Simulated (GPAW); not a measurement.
## Ga2O3 (C2/m): changed settings of a GW run in GPAW

What do changed inputs do to GW on Ga2O3 (C2/m)?

Method: PBE and many-body steps on it, plane waves, in GPAW 26.7.0.

### 1. The structure

Symmetry: C2/m, No. 12, monoclinic system. Conventional cell: a = 12.214 Å, b = 3.037 Å, c = 5.798 Å, α = 90.00°, β = 103.83°, γ = 90.00°. Ga has 4 O at 1.83 to 1.86 Å nearest. Ga has 6 O at 1.94 to 2.07 Å nearest. Nearest to O lie 3 Ga at 1.83 to 1.94 Å. Nearest to O lie 4 Ga at 1.86 to 2.07 Å. Nearest to O lie 3 Ga at 1.83 to 1.94 Å. Farther neighbours and most contacts between anions are not listed.

Coordinates:

```cif
data_structure
_symmetry_space_group_name_H-M 'P 1'
_symmetry_Int_Tables_number 1
_cell_length_a 6.2930
_cell_length_b 6.2930
_cell_length_c 5.7981
_cell_angle_alpha 103.414
_cell_angle_beta 103.414
_cell_angle_gamma 27.928
_cell_volume 104.42
loop_
_atom_site_label
_atom_site_type_symbol
_atom_site_fract_x
_atom_site_fract_y
_atom_site_fract_z
_atom_site_occupancy
Ga1 Ga 0.09050 0.09050 0.79460 1
Ga2 Ga 0.90950 0.90950 0.20540 1
Ga3 Ga 0.65866 0.65866 0.31402 1
Ga4 Ga 0.34134 0.34134 0.68598 1
O5 O 0.16450 0.16450 0.10980 1
O6 O 0.83550 0.83550 0.89020 1
O7 O 0.17330 0.17330 0.56320 1
O8 O 0.82670 0.82670 0.43680 1
O9 O 0.49590 0.49590 0.25660 1
O10 O 0.50410 0.50410 0.74340 1
```

The cell and positions come from the Crystallography Open Database and are kept as given unless a step says otherwise.

### 2. Base

This step: GPAW 26.7.0; G0W0 on PBE, plane waves, PAW.

G0W0 replaces the xc potential by the self-energy, built once from these orbitals. Only a window of levels is corrected, while the sums run over the empty bands that the input names.

Input file run.py:

```python
import json
import numpy as np
from gpaw.mpi import world
from gpaw.response.g0w0 import G0W0

gw = G0W0('full.gpw',
    filename='gw',
    kpts=[0, 13],
    bands=(22, 26),
    ecut=60,
    nbands=110,
    integrate_gamma='WS',
    ppa=True)
gw.calculate()
res = {mode: {k: v for k, v in r.items() if k != 'sigma_eskwn'}
       for mode, r in gw.all_results.items()}

if world.rank == 0:
    with open('result.json', 'w') as f:
        json.dump(res, f, default=lambda x: x.tolist())
```

Run with:

```bash
> mpirun -n 12 gpaw python run.py
```

Numbers of over 12 decimals in the logs are rounded to 6 here.

The log of the run:

```text
Using integrator: PointIntegrator
FrequencyGridDescriptor(from 0.000+0.000j to 0.000+27.211j eV, 2 points)
Nonperiodic BCs:  [False False False]
Using integrator: PointIntegrator
FrequencyGridDescriptor(from 0.000+0.000j to 0.000+27.211j eV, 2 points)
Nonperiodic BCs:  [False False False]
  ___  _ _ _
 |   || | | |
 | | || | | |
 |__ ||_____|
 |___|

BZ k-points: Symmetries present (total): 4

  [... matrices ...]
32 k-points: 4 x 4 x 2 Monkhorst-Pack grid + [1/8,1/8,1/4]
14 k-points in the irreducible part of the Brillouin zone
       k-points in crystal coordinates                weights
   0:     0.00000000    0.00000000    0.00000000          1/32
   1:     0.00000000    0.00000000    0.50000000          1/32
   2:     0.25000000   -0.25000000    0.00000000          2/32
   3:     0.25000000   -0.25000000    0.50000000          2/32
   4:     0.25000000    0.00000000    0.00000000          4/32
   5:     0.25000000    0.00000000    0.50000000          4/32
   6:     0.25000000    0.25000000    0.00000000          2/32
   7:     0.25000000    0.25000000    0.50000000          2/32
   8:     0.50000000    0.00000000    0.00000000          2/32
   9:     0.50000000    0.00000000    0.50000000          2/32
          ...
  13:     0.50000000    0.50000000    0.50000000          1/32

Distributing spins, k-points and bands (1 x 2 x 4) over 12 processes
Number of blocks: 1

Quasi particle states:
k-points (IBZ indices): [0, 13]
Band range: (22, 26)
  [... matrices ...]
Computational parameters:
Plane wave cut-off: 60 eV
Number of bands: 110
Coulomb cutoff: None
Broadening: 0.1 eV

fxc modes: GW
Kernel: RPA
Using Godby-Needs plasmon-pole approximation:
  Fitting energy: i*E0, E0 = 1.000 Hartree
Summing all q:

Calculating screened Coulomb potential
No Coulomb truncation
FrequencyGridDescriptor(from 0.000+0.000j to 0.000+27.211j eV, 2 points)
Removing empty qpoint cache files...

Calculating chi0 body with:
    Ground state adapter containing:
    Number of spins: 1
    Number of kpoints: 32
    Number of irreducible kpoints: 14
    Number of completely occupied states: 24
    Number of partially occupied states: 24
    Occupied states memory: 16.611328125 M / cpu

    Linear response parametrization:
    q_c: [0.0, 0.0, 0.0]
    Number of frequency points: 2
    Planewave cutoff: 60.0
    Number of bands: 110
    Number of planewaves: 105
    Broadening (eta): 1e-06
    comm.size: 12
    kncomm.size: 12
    blockcomm.size: 1

    Memory estimate of potentially large arrays:
        chi0_wGG: 0.336456 M / cpu
Integrating chi0 body.

Symmetries of q_c:
    Direct symmetries (Uq -> q): 4
    Indirect symmetries (TUq -> q): 0
In total 4 allowed symmetries.

  [... matrices ...]
14 groups of equivalent kpoints. 56.25% reduction.

Integral kind: response function
Integrating chi0 head and wings.

Symmetries of q_c:
    Direct symmetries (Uq -> q): 4
    Indirect symmetries (TUq -> q): 0
In total 4 allowed symmetries.

  [... matrices ...]
14 groups of equivalent kpoints. 56.25% reduction.

Integral kind: response function wings

Calculating chi0 body with:
    Ground state adapter containing:
    Number of spins: 1
    Number of kpoints: 32
    Number of irreducible kpoints: 14
    Number of completely occupied states: 24
    Number of partially occupied states: 24
    Occupied states memory: 16.611328125 M / cpu

    Linear response parametrization:
[... the further q-points ...]

Results:
f:      Occupation numbers
eps:     KS-eigenvalues [eV]
vxc:     KS vxc [eV]
exx:     Exact exchange [eV]
sigma:   Self-energies [eV]
dsigma:  Self-energy derivatives
Z:       Renormalization factors
qp:      QP-energies [eV]

k-point 0 (0): (0.000, 0.000, 0.000)                GW
band       f     eps     vxc     exx   sigma  dsigma       Z      qp
                                                                   GW
  22   1.000   4.721 -21.138 -26.630   4.861  -0.266   0.790   4.222
  23   1.000   4.994 -21.523 -27.240   5.044  -0.265   0.791   4.461
  24   0.000   7.453 -16.695 -12.253  -2.811  -0.181   0.847   8.834
  25   0.000  10.774 -17.097 -11.594  -3.218  -0.199   0.834  12.680

k-point 1 (13): (0.500, 0.500, 0.500)                GW
band       f     eps     vxc     exx   sigma  dsigma       Z      qp
                                                                   GW
  22   1.000   4.420 -21.067 -26.663   4.926  -0.266   0.790   3.891
  23   1.000   5.022 -21.086 -26.887   5.119  -0.269   0.788   4.484
  24   0.000  10.249 -18.334 -13.242  -2.890  -0.200   0.833  12.084
  25   0.000  10.403 -17.538 -12.353  -3.006  -0.203   0.831  12.215
```

Run time: 86 s. Hardware: 12 MPI ranks of Intel Xeon 6975P-C (Granite Rapids), shared host; peak memory 4.6 GiB.

This step gave:

- G0W0 gap on the points computed: 4.350 eV
- least direct G0W0 gap on the computed points: 4.373 eV
- Z at the valence top: 0.7883
- Z at the conduction bottom: 0.8468
- starting gap on the mesh: 2.431 eV
- k of the valence top: 0.5, 0.5, 0.5
- k of the conduction bottom: 0, 0, 0

The gap on the mesh goes from 2.43 eV to 4.35 eV, a correction of +1.92 eV.

### 3. Fit frequency of the plasmon pole

Changes to run.py since step 2:

```diff
@@ -9,6 +9,7 @@
     bands=(22, 26),
-    ecut=60,
-    nbands=110,
+    ecut=80,
+    nbands=169,
     integrate_gamma='WS',
-    ppa=True)
+    ppa=True,
+    E0=15.0)
 gw.calculate()
```

Run with:

```bash
> mpirun -n 12 gpaw python run.py
```

The log of the run:

```text
Using integrator: PointIntegrator
FrequencyGridDescriptor(from 0.000+0.000j to 0.000+15.000j eV, 2 points)
Nonperiodic BCs:  [False False False]
Using integrator: PointIntegrator
FrequencyGridDescriptor(from 0.000+0.000j to 0.000+15.000j eV, 2 points)
Nonperiodic BCs:  [False False False]
  ___  _ _ _
 |   || | | |
 | | || | | |
 |__ ||_____|
 |___|

BZ k-points: Symmetries present (total): 4

  [... matrices ...]
32 k-points: 4 x 4 x 2 Monkhorst-Pack grid + [1/8,1/8,1/4]
14 k-points in the irreducible part of the Brillouin zone
       k-points in crystal coordinates                weights
   0:     0.00000000    0.00000000    0.00000000          1/32
   1:     0.00000000    0.00000000    0.50000000          1/32
   2:     0.25000000   -0.25000000    0.00000000          2/32
[...]
9:     0.50000000    0.00000000    0.50000000          2/32
          ...
  13:     0.50000000    0.50000000    0.50000000          1/32

Distributing spins, k-points and bands (1 x 2 x 4) over 12 processes
Number of blocks: 1

Quasi particle states:
k-points (IBZ indices): [0, 13]
Band range: (22, 26)
  [... matrices ...]
Computational parameters:
Plane wave cut-off: 80 eV
Number of bands: 169
Coulomb cutoff: None
Broadening: 0.1 eV

fxc modes: GW
Kernel: RPA
Using Godby-Needs plasmon-pole approximation:
  Fitting energy: i*E0, E0 = 0.551 Hartree
Summing all q:

Calculating screened Coulomb potential
No Coulomb truncation
FrequencyGridDescriptor(from 0.000+0.000j to 0.000+15.000j eV, 2 points)
Removing empty qpoint cache files...

Calculating chi0 body with:
    Ground state adapter containing:
    Number of spins: 1
    Number of kpoints: 32
    Number of irreducible kpoints: 14
    Number of completely occupied states: 24
    Number of partially occupied states: 24
[...]
Number of frequency points: 2
    Planewave cutoff: 80.0
    Number of bands: 169
    Number of planewaves: 169
    Broadening (eta): 1e-06
    comm.size: 12
    kncomm.size: 12
    blockcomm.size: 1

    Memory estimate of potentially large arrays:
        chi0_wGG: 0.871613 M / cpu
Integrating chi0 body.

Symmetries of q_c:
    Direct symmetries (Uq -> q): 4
    Indirect symmetries (TUq -> q): 0
In total 4 allowed symmetries.

  [... matrices ...]
14 groups of equivalent kpoints. 56.25% reduction.

Integral kind: response function
Integrating chi0 head and wings.

Symmetries of q_c:
    Direct symmetries (Uq -> q): 4
    Indirect symmetries (TUq -> q): 0
In total 4 allowed symmetries.

  [... matrices ...]
14 groups of equivalent kpoints. 56.25% reduction.

Integral kind: response function wings

Calculating chi0 body with:
    Ground state adapter containing:
    Number of spins: 1
    Number of kpoints: 32
    Number of irreducible kpoints: 14
    Number of completely occupied states: 24
    Number of partially occupied states: 24
    Occupied states memory: 16.611328125 M / cpu

    Linear response parametrization:
[... the further q-points ...]

Results:
f:      Occupation numbers
eps:     KS-eigenvalues [eV]
vxc:     KS vxc [eV]
exx:     Exact exchange [eV]
sigma:   Self-energies [eV]
dsigma:  Self-energy derivatives
Z:       Renormalization factors
qp:      QP-energies [eV]

k-point 0 (0): (0.000, 0.000, 0.000)                GW
band       f     eps     vxc     exx   sigma  dsigma       Z      qp
                                                                   GW
  22   1.000   4.721 -21.138 -26.630   4.747  -0.292   0.774   4.144
  23   1.000   4.994 -21.523 -27.240   4.939  -0.291   0.775   4.391
  24   0.000   7.453 -16.695 -12.253  -2.861  -0.198   0.834   8.773
[...]
k-point 1 (13): (0.500, 0.500, 0.500)                GW
band       f     eps     vxc     exx   sigma  dsigma       Z      qp
                                                                   GW
[...]
24   0.000  10.249 -18.334 -13.242  -3.009  -0.220   0.820  11.957
  25   0.000  10.403 -17.538 -12.353  -3.128  -0.223   0.818  12.085
```

Run time: 2.1 min. Hardware: 12 MPI ranks; peak memory 4.8 GiB.

This step gave:

* G0W0 gap on the points computed: 4.359 eV
* least direct G0W0 gap on the computed points: 4.382 eV
* Z at the valence top: 0.7721
* Z at the conduction bottom: 0.8345
* starting gap on the mesh: 2.431 eV
* k of the valence top: 0.5, 0.5, 0.5
* k of the conduction bottom: 0, 0, 0

Against G0W0 in GPAW (4×4×2 mesh, 110 bands, screening to 60 eV, Godby-Needs plasmon pole), the gap moves by +0.009 eV.

### 4. No empty band in the sums

Changes to run.py since step 3:

```diff
@@ -10,6 +10,5 @@
     ecut=80,
-    nbands=169,
+    nbands=24,
     integrate_gamma='WS',
-    ppa=True,
-    E0=15.0)
+    ppa=True)
 gw.calculate()
```

Run with:

```bash
> mpirun -n 12 gpaw python run.py
```

The log of the run:

```text
Using integrator: PointIntegrator
FrequencyGridDescriptor(from 0.000+0.000j to 0.000+27.211j eV, 2 points)
Nonperiodic BCs:  [False False False]
Using integrator: PointIntegrator
FrequencyGridDescriptor(from 0.000+0.000j to 0.000+27.211j eV, 2 points)
Nonperiodic BCs:  [False False False]
  ___  _ _ _
 |   || | | |
 | | || | | |
 |__ ||_____|
 |___|

BZ k-points: Symmetries present (total): 4

  [... matrices ...]
32 k-points: 4 x 4 x 2 Monkhorst-Pack grid + [1/8,1/8,1/4]
14 k-points in the irreducible part of the Brillouin zone
       k-points in crystal coordinates                weights
   0:     0.00000000    0.00000000    0.00000000          1/32
   1:     0.00000000    0.00000000    0.50000000          1/32
   2:     0.25000000   -0.25000000    0.00000000          2/32
[...]
9:     0.50000000    0.00000000    0.50000000          2/32
          ...
  13:     0.50000000    0.50000000    0.50000000          1/32

Distributing spins, k-points and bands (1 x 2 x 4) over 12 processes
Number of blocks: 1

Quasi particle states:
k-points (IBZ indices): [0, 13]
Band range: (22, 26)
  [... matrices ...]
Computational parameters:
Plane wave cut-off: 80 eV
Number of bands: 24
Coulomb cutoff: None
Broadening: 0.1 eV

fxc modes: GW
Kernel: RPA
Using Godby-Needs plasmon-pole approximation:
  Fitting energy: i*E0, E0 = 1.000 Hartree
Summing all q:

Calculating screened Coulomb potential
No Coulomb truncation
FrequencyGridDescriptor(from 0.000+0.000j to 0.000+27.211j eV, 2 points)
Removing empty qpoint cache files...

Calculating chi0 body with:
    Ground state adapter containing:
    Number of spins: 1
    Number of kpoints: 32
    Number of irreducible kpoints: 14
    Number of completely occupied states: 24
    Number of partially occupied states: 24
[...]
Number of frequency points: 2
    Planewave cutoff: 80.0
    Number of bands: 24
    Number of planewaves: 169
    Broadening (eta): 1e-06
    comm.size: 12
    kncomm.size: 12
    blockcomm.size: 1

    Memory estimate of potentially large arrays:
        chi0_wGG: 0.871613 M / cpu
Integrating chi0 body.

Symmetries of q_c:
    Direct symmetries (Uq -> q): 4
    Indirect symmetries (TUq -> q): 0
In total 4 allowed symmetries.

  [... matrices ...]
14 groups of equivalent kpoints. 56.25% reduction.

Integral kind: response function
Integrating chi0 head and wings.

Symmetries of q_c:
    Direct symmetries (Uq -> q): 4
    Indirect symmetries (TUq -> q): 0
In total 4 allowed symmetries.

  [... matrices ...]
14 groups of equivalent kpoints. 56.25% reduction.

Integral kind: response function wings

Calculating chi0 body with:
    Ground state adapter containing:
    Number of spins: 1
    Number of kpoints: 32
    Number of irreducible kpoints: 14
    Number of completely occupied states: 24
    Number of partially occupied states: 24
    Occupied states memory: 16.611328125 M / cpu

    Linear response parametrization:
[... the further q-points ...]

Results:
f:      Occupation numbers
eps:     KS-eigenvalues [eV]
vxc:     KS vxc [eV]
exx:     Exact exchange [eV]
sigma:   Self-energies [eV]
dsigma:  Self-energy derivatives
Z:       Renormalization factors
qp:      QP-energies [eV]

k-point 0 (0): (0.000, 0.000, 0.000)                GW
band       f     eps     vxc     exx   sigma  dsigma       Z      qp
                                                                   GW
  22   1.000   4.721 -21.138 -26.630     nan     nan     nan     nan
  23   1.000   4.994 -21.523 -27.240     nan     nan     nan     nan
  24   0.000   7.453 -16.695 -12.253     nan     nan     nan     nan
[...]
k-point 1 (13): (0.500, 0.500, 0.500)                GW
band       f     eps     vxc     exx   sigma  dsigma       Z      qp
                                                                   GW
[...]
24   0.000  10.249 -18.334 -13.242     nan     nan     nan     nan
  25   0.000  10.403 -17.538 -12.353     nan     nan     nan     nan
```

Elapsed: 18 s, on 12 MPI ranks; peak memory 3.9 GiB; 3.5 min of CPU time.

The run ended normally, though the input holds a fault or crude settings.

The fault put into this input: no empty band in the sums.

### 5. Side by side

Times are wall times on 12 MPI ranks of Intel Xeon 6975P-C (Granite Rapids), shared host, good to a factor of about two.

```csv
run,mesh,bands,screening cutoff (eV),DFT gap (eV),gap on the mesh (eV),direct (eV),time
base,4×4×2,110,60,2.431,4.350,4.373,86 s
fit frequency of the plasmon pole,4×4×2,169,80,2.431,4.359,4.382,2.1 min
```

### 6. What came out

| Item | Value |
| --- | --- |
| base | 4.350 eV |
| fit frequency of the plasmon pole | 4.359 eV |
| known limits | not at the basis limit; no spin-orbit coupling; coarse k mesh |

Fit frequency of the plasmon pole: +0.009 eV against base (keys changed: ecut_chi, nbands and E0; the shift is their joint effect). Bands and cutoff are finite, so the gap is not at the basis limit. The miss can reach some tenths of an eV and take either sign; the mesh is an error of its own. These stock PAW sets were not made for GW; the filled d or f shell of Ga lies in the frozen core, which bears on start and correction. In the G0W0 runs levels were corrected at 2 k points alone, so a gap called «on the mesh» is the least over those, and an edge elsewhere would be missed. The 4×4×2 mesh is coarse for this cell, which bears on the long-range parts of exchange and screening. The many-body steps are scalar-relativistic: spin-orbit coupling is not in them.

[Paths, hosts, dates, memory and timing lines, banners, echoed tables and standing remarks are left out of the program output.]

[Logs are printed without paths, hosts, clocks, repeated set-up lines and the standing remarks that a program may print on its own settings, such as how far it seeks lower states.]

[Runs of the session that timed out or met a known fault of the program may be left out.]

[Hosts, paths, dates, database ids (printed as entryN), source tags and the programs' standing remarks are cut or masked in the printed files.]
